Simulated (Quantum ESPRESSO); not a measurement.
# E(M) of PrTe, part 2 of 2

How stiff is the total moment of PrTe, and does E(M) have further minima?

Quantum ESPRESSO 7.5; PBE with U = 4.8 eV on Pr f (atomic projectors); plane waves with SSSP 1.3 efficiency PBE potentials, no spin-orbit coupling.

So far, absolute magnetization (μB): step 2 (No moment imposed) 3.11; step 3 (Kohn–Sham states 18, tot magnetization 0, fixed moment 0 μB a …) 3.19; step 4 (Kohn–Sham states 18, tot magnetization 0.5, fixed moment 0.5 μB …) 2.98.

## (5) Moment fixed at 1 μB

Input file pw.in:

```
&CONTROL
  calculation = 'scf'
  prefix = 'pwscf'
  outdir = './tmp'
  pseudo_dir = './pseudo'
  disk_io = 'nowf'
  tprnfor = .true.
  tstress = .true.
/
&SYSTEM
  ibrav = 0
  celldm(1) = 8
  nat = 2
  ntyp = 2
  ecutwfc = 50
  ecutrho = 400
  nbnd = 18
  occupations = 'smearing'
  smearing = 'fd'
  degauss = 0.00367493
  nspin = 2
  starting_magnetization(1) = 0.0769
  starting_magnetization(2) = 0
  tot_magnetization = 1
/
&ELECTRONS
  conv_thr = 4d-09
  electron_maxstep = 150
  mixing_beta = 0.3
/
ATOMIC_SPECIES
Pr    140.9077 Pr.paw.z_13.atompaw.wentzcovitch.v1.2.upf
Te    127.6000 Te_pbe_v1.uspp.F.UPF
CELL_PARAMETERS alat
   0.9230291666690    0.0000000000000    0.0000000000000
   0.0000000000000    0.9230291666690    0.0000000000000
   0.0000000000000    0.0000000000000    0.9230291666690
ATOMIC_POSITIONS crystal
Pr      0.0000000000    0.0000000000    0.0000000000
Te      0.5000000000    0.5000000000    0.5000000000
K_POINTS automatic
6 6 6 0 0 0
HUBBARD {atomic}
U Pr-4f 4.8000
```

On the command line:

```console
OMP_NUM_THREADS=1 mpirun -n 2 pw.x -nk 2 -in pw.in > pw.out
```

Log:

```text
     [... lines left out ...]
Program PWSCF v.7.5 starts
     [... lines left out ...]
     number of atoms/cell      =            2
     [... lines left out ...]
     number of electrons       =        19.00 (up:  10.00, down:   9.00)
     number of Kohn-Sham states=           18
     kinetic-energy cutoff     =      50.0000  Ry
     charge density cutoff     =     400.0000  Ry
     scf convergence threshold =      4.0E-09
     [... lines left out ...]
     48 Sym. Ops., with inversion, found
     [... lines left out ...]
     number of k points=    20  Fermi-Dirac smearing, width (Ry)=  0.0037
     [... lines left out ...]
     iteration # 22     ecut=    50.00 Ry     beta= 0.30
     [... lines left out ...]
     Magnetic moment per site  (integrated on atomic sphere of radius R)
     atom   1 (R=0.330)  charge= 10.9528  magn=  1.6999
     atom   2 (R=0.330)  charge=  4.8953  magn= -0.2063
     [... lines left out ...]
     Tr[ns(  1)] (up, down, total) =   2.25678  0.04877  2.30555
     [... lines left out ...]
     the spin up/dw Fermi energies are     9.8272   12.1521 ev
!    total energy              =    -534.85450617 Ry
     estimated scf accuracy    <          2.0E-09 Ry
     smearing contrib. (-TS)   =      -0.00432957 Ry
     [... lines left out ...]
     total magnetization       =     1.00 Bohr mag/cell
     absolute magnetization    =     2.79 Bohr mag/cell
     convergence has been achieved in  22 iterations
     [... lines left out ...]
     Total force =     0.000000     Total SCF correction =     0.000000
     [... lines left out ...]
          total   stress  (Ry/bohr**3)                   (kbar)     P=       15.63
     [... lines left out ...]
```

It took 69 s on 2 MPI ranks of Arm Neoverse V2, shared host; peak memory 0.67 GiB.

This step gave:

| Item | Value |
| --- | --- |
| magnetization | 1 μB |
| absolute magnetization | 2.794 μB |
| half the difference of the two Fermi energies | -1162 meV |
| largest moment | 1.700 μB |

## (6) A faulty input

One input was spoiled on purpose, to see how the program answers.

Input file pw.in:

```
&CONTROL
  calculation = 'scf'
  prefix = 'pwscf'
  outdir = './tmp'
  pseudo_dir = './pseudo'
  disk_io = 'nowf'
  tprnfor = .true.
  tstress = .true.
/
&SYSTEM
  ibrav = 0
  nat = 2
  ntyp = 3
  ecutwfc = 50
  ecutrho = 400
  nbnd = 17
  occupations = 'smearing'
  smearing = 'fd'
  degauss = 0.00367493
  nspin = 2
  starting_magnetization(1) = 0.1538
  starting_magnetization(2) = 0
/
&ELECTRONS
  conv_thr = 4d-09
  electron_maxstep = 100
  mixing_beta = 0.3
/
ATOMIC_SPECIES
Pr    140.9077 Pr.paw.z_13.atompaw.wentzcovitch.v1.2.upf
Te    127.6000 Te_pbe_v1.uspp.F.UPF
CELL_PARAMETERS angstrom
   3.9075680000    0.0000000000    0.0000000000
   0.0000000000    3.9075680000    0.0000000000
   0.0000000000    0.0000000000    3.9075680000
ATOMIC_POSITIONS crystal
Pr      0.0000000000    0.0000000000    0.0000000000
Te      0.5000000000    0.5000000000    0.5000000000
K_POINTS automatic
6 6 6 0 0 0
HUBBARD {atomic}
U Pr-4f 4.8000
```

Log:

```text
     [... lines left out ...]
Program PWSCF v.7.5 starts
     Error in routine  card_atomic_species (5010):
     cannot read atomic specie from: CELL_PARAMETERS angstrom
 %%%%%%%%%%%%%%%%%%%%%%%%%%%%%%%%%%%%%%%%%%%%%%%%%%%%%%%%%%%%%%%%%%%%%%%%%%%%%%
     stopping ...
```

Wall time 0.75 s (2 MPI ranks); peak memory 0.05 GiB.

The input was rejected at the start.

The program's message: “card_atomic_species (5010): cannot read atomic specie from: CELL_PARAMETERS angstrom”

The fault put into the input: a wrong number of types.

## (7) All moments

The runs not shown differ in the target, the start and the number of states alone. The point at 2.96 μB is the free run, entered with slope zero.

Table of energy over the lowest by total spin moment:

```
total spin moment (μB a cell)  energy over the lowest (meV a cell)
                         0.00                                 2643
                         0.50                                 1855
                         1.00                                 1150
                         1.50                                  704
                         2.00                                  378
                         2.50                                  135
                         2.96                                    0
                         3.00                                 1.95
                         3.50                                  324
                         4.00                                  852
```

dE/dM against total spin moment:

```
total spin moment (μB a cell)  dE/dM (meV/μB)
                         0.00           -1622
                         0.50           -1526
                         1.00           -1162
                         1.50            -767
                         2.00            -546
                         2.50            -424
                         2.96               0
                         3.00             161
                         3.50             856
                         4.00            1245
```

Largest site moment against total spin moment:

```
total spin moment (μB a cell)  largest site moment (μB)
                         0.00                      1.18
                         0.50                      1.44
                         1.00                      1.70
                         1.50                      1.95
                         2.00                      2.23
                         2.50                      2.50
                         2.96                      2.73
                         3.00                      2.75
                         3.50                      2.87
                         4.00                      3.00
```

## (8) Summary of results

| Quantity | Value |
| --- | --- |
| moment of the free run | 2.96 μB a cell |
| energy at zero total moment, compensated | 2643 meV a cell over the lowest |
| ΔE/ΔM² from the lowest point to 3.50 and to 2.50 μB | 1125 and 629 meV/μB² |

At zero total moment the cell is still polarised: the largest site moment is 1.18 μB and the absolute magnetization 3.19 μB. The points show one minimum alone. The cell holds one seeded atom, so opposed orders, which may lie lower, cannot form in it. Open 4f shells have many stationary orbital fillings, so the state need not be the lowest, and spin-only moments miss the orbital part.

[Logs and program files are shortened in this print: banners, set-up blocks, solver, clock and traceback lines can be left out without a mark of their own.]

[Logs are printed without paths, hosts, clocks, repeated set-up lines and the standing remarks that a program may print on its own settings, such as how far it seeks lower states.]

[Hosts, paths, dates, database ids (printed as entryN), source tags and the programs' standing remarks are cut or masked in the printed files.]

[Where a cell is said to come from a database of computed structures, the database is the Materials Project.]
